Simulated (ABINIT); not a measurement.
**In2S3 (R-3c): G0W0 with ABINIT, start to end**

Wanted: ground state, empty states, screening and self-energy for In2S3 (R-3c).

Main program and level: ABINIT 10.8.3; PBEsol and many-body steps on it, plane waves.

Report form: the programs' logs are mostly left out.

### 1. Set-up

The structure is trigonal, space group R-3c (No. 167). The conventional cell has a = 6.561 Å, b = 6.561 Å, c = 17.570 Å, α = 90.00°, β = 90.00°, γ = 120.00°. Nearest to In lie 6 S at 2.51 to 2.75 Å. S has 4 In at 2.51 to 2.75 Å nearest. Farther neighbours and most contacts between anions are not listed.

The cell and positions come from the Crystallography Open Database and are kept as given unless a step says otherwise.

### 2. Ground state

This step: ABINIT 10.8.3; DFT, PBEsol, plane waves, norm-conserving pseudopotentials.

The ground-state density comes first.

File run.abi:

```
acell 3*1.0 Angstrom
rprim 
  3.280500000020 1.893997558088 5.856666666700
  -3.280500000020 1.893997558088 5.856666666700
  0.000000000000 -3.787995116177 5.856666666700
ntypat 2
znucl 49 16
natom 10
typat 1 1 1 1 2 2 2 2 2 2
xred 
  0.355000000000 0.355000000000 0.355000000000
  0.145000000000 0.145000000000 0.145000000000
  0.645000000000 0.645000000000 0.645000000000
  0.855000000000 0.855000000000 0.855000000000
  0.560000000000 0.940000000000 0.250000000000
  0.250000000000 0.560000000000 0.940000000000
  0.940000000000 0.250000000000 0.560000000000
  0.440000000000 0.060000000000 0.750000000000
  0.750000000000 0.440000000000 0.060000000000
  0.060000000000 0.750000000000 0.440000000000
pp_dirpath "pseudos"
pseudos "In.upf, S.upf"
ecut 33
ngkpt 4 4 4
nshiftk 1
shiftk 0 0 0
kptopt 1
chksymbreak 0
nband 69
occopt 1
tolvrs 1e-10
nstep 60
prtwf 0
optforces 0
optstress 0
indata_prefix "in"
outdata_prefix "out"
tmpdata_prefix "tmp"
```

The run is started by

```console
> OMP_NUM_THREADS=1 mpirun -n 8 abinit run.abi > log
```

Wall time 87 s (8 MPI ranks of AMD EPYC 9R45, shared host); peak memory 1.4 GiB.

This step gave:

```yaml
total_energy: -23495.2234 eV
gap: 0.4814 eV
k_of_the_valence_top: 0.25, 0, 0
k_of_the_conduction_bottom: 0, 0, 0
least_direct_gap: 0.6974 eV
```

The gap is indirect, with the least direct gap 0.22 eV higher.

### 3. Bands along the symmetry lines

The cheap functional maps the bands first; the places of the edges decide which points the dearer methods must see.

Edit run.abi of step 2 so:

```diff
@@ -23,14 +23,45 @@
 ecut 33
-ngkpt 4 4 4
-nshiftk 1
-shiftk 0 0 0
-kptopt 1
-chksymbreak 0
-nband 69
-occopt 1
-tolvrs 1e-10
-nstep 60
+iscf -2
+irdden 1
+kptopt 0
+nkpt 31
+kpt 
+  0.00000000 0.00000000 0.00000000
+  0.12500000 0.12500000 0.12500000
+  0.25000000 0.25000000 0.25000000
+  0.37500000 0.37500000 0.37500000
+  0.50000000 0.50000000 0.50000000
+  0.56590297 0.43409703 0.50000000
+  0.63180593 0.36819407 0.50000000
+  0.69770889 0.30229111 0.50000000
+  0.76361186 0.23638814 0.50000000
+  0.50000000 -0.23638814 0.23638814
+  0.50000000 -0.17729111 0.17729111
+  0.50000000 -0.11819407 0.11819407
+  0.50000000 -0.05909703 0.05909703
+  0.50000000 0.00000000 0.00000000
+  0.37500000 0.00000000 0.00000000
+  0.25000000 0.00000000 0.00000000
+  0.12500000 0.00000000 0.00000000
+  0.00000000 0.00000000 0.00000000
+  0.09204852 -0.09204852 0.00000000
+  0.18409703 -0.18409703 0.00000000
+  0.27614555 -0.27614555 0.00000000
+  0.36819407 -0.36819407 0.00000000
+  0.63180593 0.00000000 0.36819407
+  0.59885445 0.00000000 0.40114555
+  0.56590297 0.00000000 0.43409703
+  0.53295148 0.00000000 0.46704852
+  0.50000000 0.00000000 0.50000000
+  0.37500000 0.00000000 0.37500000
+  0.25000000 0.00000000 0.25000000
+  0.12500000 0.00000000 0.12500000
+  0.00000000 0.00000000 0.00000000
+istwfk *1
+nband 67
+nbdbuf 2
+tolwfr 1e-08
+nstep 40
 prtwf 0
-optforces 0
-optstress 0
+prtvol 0
 indata_prefix "in"
```

Wall time 88 s (8 MPI ranks); peak memory 1.3 GiB; 12 min of CPU time.

Numbers from this step:

```yaml
gap: 0.4618 eV
k_of_the_valence_top: 0.1841, -0.1841, 0
k_of_the_conduction_bottom: 0, 0, 0
least_direct_gap: 0.6974 eV
```

The gap is 0.462 eV, −0.020 eV from the run before at this level.

Electronic bands along the path, in eV, zero at the top of the highest filled band:

| point | band 57 | band 58 | band 59 | band 60 | band 61 | band 62 | band 63 | band 64 |
| --- | --- | --- | --- | --- | --- | --- | --- | --- |
| Γ | -0.35 | -0.34 | -0.24 | -0.24 | 0.46 | 2.23 | 3.12 | 4.85 |
| halfway | -0.40 | -0.40 | -0.23 | -0.23 | 1.61 | 2.29 | 2.95 | 4.48 |
| T | -0.33 | -0.33 | -0.33 | -0.33 | 2.03 | 2.03 | 3.50 | 3.50 |
| halfway | -0.82 | -0.82 | -0.46 | -0.46 | 2.33 | 2.33 | 3.67 | 3.67 |
| H2 | -0.60 | -0.60 | -0.37 | -0.37 | 2.41 | 2.41 | 3.07 | 3.07 |
| jump to H0 | -0.60 | -0.60 | -0.37 | -0.37 | 2.41 | 2.41 | 3.07 | 3.07 |
| halfway | -0.57 | -0.57 | -0.26 | -0.26 | 2.23 | 2.23 | 2.96 | 2.96 |
| L | -0.97 | -0.97 | -0.16 | -0.16 | 2.24 | 2.24 | 3.13 | 3.13 |
| halfway | -0.57 | -0.56 | -0.20 | -0.02 | 1.97 | 2.20 | 3.29 | 4.17 |
| Γ | -0.35 | -0.34 | -0.24 | -0.24 | 0.46 | 2.23 | 3.12 | 4.85 |
| halfway | -0.62 | -0.22 | -0.19 | 0.00 | 2.14 | 2.27 | 3.36 | 3.66 |
| S0 | -0.62 | -0.52 | -0.48 | -0.20 | 2.27 | 2.50 | 2.74 | 3.11 |
| jump to S2 | -0.62 | -0.52 | -0.48 | -0.20 | 2.27 | 2.50 | 2.74 | 3.11 |
| halfway | -0.83 | -0.62 | -0.28 | -0.19 | 2.56 | 2.67 | 3.03 | 3.03 |
| F | -0.92 | -0.65 | -0.21 | -0.18 | 2.58 | 2.87 | 2.89 | 3.41 |
| halfway | -0.61 | -0.55 | -0.32 | -0.20 | 2.01 | 2.49 | 3.40 | 4.09 |
| Γ | -0.35 | -0.34 | -0.24 | -0.24 | 0.46 | 2.23 | 3.12 | 4.85 |

### 4. Empty states on the mesh, 2×2×2 mesh, 288 bands

The sums over transitions need many empty states on a uniform mesh; this step solves for them.

File run.abi:

```
acell 3*1.0 Angstrom
rprim 
  3.280500000020 1.893997558088 5.856666666700
  -3.280500000020 1.893997558088 5.856666666700
  0.000000000000 -3.787995116177 5.856666666700
ntypat 2
znucl 49 16
natom 10
typat 1 1 1 1 2 2 2 2 2 2
xred 
  0.355000000000 0.355000000000 0.355000000000
  0.145000000000 0.145000000000 0.145000000000
  0.645000000000 0.645000000000 0.645000000000
  0.855000000000 0.855000000000 0.855000000000
  0.560000000000 0.940000000000 0.250000000000
  0.250000000000 0.560000000000 0.940000000000
  0.940000000000 0.250000000000 0.560000000000
  0.440000000000 0.060000000000 0.750000000000
  0.750000000000 0.440000000000 0.060000000000
  0.060000000000 0.750000000000 0.440000000000
pp_dirpath "pseudos"
pseudos "In.upf, S.upf"
ecut 33
ngkpt 2 2 2
nshiftk 1
shiftk 0 0 0
kptopt 1
chksymbreak 0
iscf -2
irdden 1
istwfk *1
nband 288
nbdbuf 26
tolwfr 1e-09
nstep 60
prtvol 0
indata_prefix "in"
outdata_prefix "out"
tmpdata_prefix "tmp"
```

Elapsed: 2.8 min, on 8 MPI ranks; peak memory 1.1 GiB.

This step gave:

```
gap                                                           : 0.6218 eV
k of the valence top                                          : 0.5, 0, 0
k of the conduction bottom                                    : 0, 0, 0
least direct gap                                              : 0.6974 eV
k points computed                                             : 4
lowest point of the top converged band, above the valence top : 47.75 eV
```

On this mesh the gap is 0.622 eV. The earlier step found 0.481 eV, so this mesh misses an edge.

### 5. Screening, 2×2×2 mesh, 262 bands, screening to 106.1 eV

The RPA dielectric matrix is built and inverted for each q.

This step: RPA screening on PBEsol, plane waves, norm-conserving pseudopotentials.

Edit run.abi of step 4 so:

```diff
@@ -28,10 +28,11 @@
 chksymbreak 0
-iscf -2
-irdden 1
 istwfk *1
-nband 288
-nbdbuf 26
-tolwfr 1e-09
-nstep 60
-prtvol 0
+occopt 1
+irdwfk 1
+optdriver 3
+nband 262
+ecuteps 3.9
+inclvkb 2
+awtr 1
+symchi 1
 indata_prefix "in"
```

Run time: 99 s. Hardware: 8 MPI ranks; peak memory 7 GiB; 13 min of CPU time.

Numbers from this step:

- ε∞ with local fields, on this mesh, along the program's q direction: 41.43
- the same without local fields: 43.59
- plasma frequency: 27.53 eV
- plane waves in the screening matrix: 549

Local fields lower ε∞ by 5 %. On a Γ-centred mesh this coarse the value itself is usually too large, while a short band sum pulls it down.

### 6. Self-energy, 2×2×2 mesh, 262 bands, screening to 106.1 eV

The self-energy is evaluated for the states that the input lists, and the levels follow from it, in one-shot runs by the linearised quasiparticle equation.

This step: G0W0 on PBEsol, plane waves, norm-conserving pseudopotentials.

Edit run.abi of step 5 so:

```diff
@@ -31,8 +31,17 @@
 irdwfk 1
-optdriver 3
+optdriver 4
 nband 262
+gwcalctyp 0
+ecutsigx 33
+symsigma 1
+nkptgw 2
+kptgw 
+  0.5000000000 0.0000000000 0.0000000000
+  0.0000000000 0.0000000000 0.0000000000
+bdgw 
+  59 62
+  59 62
 ecuteps 3.9
-inclvkb 2
-awtr 1
-symchi 1
+irdscr 1
+ppmodel 1
 indata_prefix "in"
```

Wall time 16 s (8 MPI ranks); peak memory 3.8 GiB; 2.1 min of CPU time.

Numbers from this step:

```
G0W0 gap on the points computed              : 1.593 eV
starting gap on the mesh                     : 0.6218 eV
k of the valence top                         : 0.5, 0, 0
k of the conduction bottom                   : 0, 0, 0
Z at the valence top                         : 0.774
Z at the conduction bottom                   : 0.803
least direct G0W0 gap on the computed points : 1.676 eV
```

The gap on the mesh goes from 0.62 eV to 1.59 eV, a correction of +0.97 eV. The start differs from the 0.48 eV found before because the two sample other k points.

Limits: finite bands, cutoff and mesh; no spin-orbit coupling; coarse k mesh. v1 is the top filled band, c1 the lowest empty one. The levels before and after the correction (eV, zero at the valence-band top of each column):

|  | conduction bottom | valence top |
| --- | --- | --- |
| Kohn-Sham | 0.62 | 0.00 |
| G0W0 | 1.59 | 0.00 |

|  | level | energy (eV) |
| --- | --- | --- |
| Kohn-Sham | (0.5 0 0) v2-v1 | 0.000 |
| Kohn-Sham | (0.5 0 0) c1-c2 | 2.403 |
| Kohn-Sham | Γ v2-v1 | -0.076 |
| Kohn-Sham | Γ c1 | 0.622 |
| Kohn-Sham | Γ c2 | 2.390 |
| G0W0 | (0.5 0 0) v2-v1 | 0.000 |
| G0W0 | (0.5 0 0) c1-c2 | 3.191 |
| G0W0 | Γ v2-v1 | -0.083 |
| G0W0 | Γ c1 | 1.593 |
| G0W0 | Γ c2 | 3.132 |

### 7. Where the time went

Times are wall times on 8 MPI ranks of AMD EPYC 9R45, shared host, good to a factor of about two.

| step | time | share | memory (GiB) |
| --- | --- | --- | --- |
| ground state | 87 s | 19 % | 1.4 |
| bands along the symmetry lines | 88 s | 19 % | 1.3 |
| empty states on the mesh | 2.8 min | 37 % | 1.1 |
| screening | 99 s | 22 % | 7.0 |
| self-energy | 16 s | 4 % | 3.8 |

### 8. What came out

| Item | Value |
| --- | --- |
| PBEsol gap | 0.46 eV, indirect |
| G0W0 gap on the mesh | 1.59 eV |
| G0W0 gap over the zone (rigid shift) | 1.43 eV |
| GW settings | 2×2×2 mesh, 262 bands, screening to 106.1 eV, Godby-Needs plasmon pole |
| known limits | not at the basis limit; mesh may overstate the screening; no spin-orbit coupling; coarse k mesh |

In words: G0W0 moves the gap on the mesh from 0.62 eV to 1.59 eV (+0.97 eV), with Z of 0.77 and 0.80 at the edges. The mesh misses the band edges by 0.16 eV in all; a rigid shift gives 1.43 eV for the zone. Local fields lower the RPA ε∞ on this mesh from 43.59 to 41.43; a Γ-centred mesh this coarse tends to raise both, most where the direct gap is narrow, while a short band sum lowers them. Only 2 of the mesh's irreducible points were corrected, so a valley elsewhere could overtake. The dearest step here is «empty states on the mesh». Bands and cutoff are finite, so the gap is not at the basis limit. The miss can reach some tenths of an eV and take either sign; the mesh is an error of its own. In the G0W0 run levels were corrected at 2 k points alone, so a gap called «on the mesh» is the least over those, and an edge elsewhere would be missed. A denser mesh or path gives a starting gap of 0.46 eV: the GW mesh misses a band edge, so its gaps are not the fundamental one. The 2×2×2 mesh is coarse for this cell, which bears on the long-range parts of exchange and screening. The RPA ε∞ on this mesh reaches over 25; with a narrow direct gap a coarse mesh can overstate it, and the correction is then too small. The many-body steps are scalar-relativistic: spin-orbit coupling is not in them.

[Paths, hosts, dates, memory and timing lines, banners, echoed tables and standing remarks are left out of the program output.]

[Logs are printed without paths, hosts, clocks, repeated set-up lines and the standing remarks that a program may print on its own settings, such as how far it seeks lower states.]

[Runs of the session that timed out or met a known fault of the program may be left out.]

[Hosts, paths, dates, database ids (printed as entryN), source tags and the programs' standing remarks are cut or masked in the printed files.]

[G0W0 gaps are taken among the corrected bands and points alone; a level outside them can change the order at an edge.]

[Where the unnamed code stands beside ABINIT at settings called matched, ABINIT's density can come from a denser mesh and the files from another edition; pairs whose starting gaps differed by over 0.03 eV were left out, so agreement reads better than it is.]
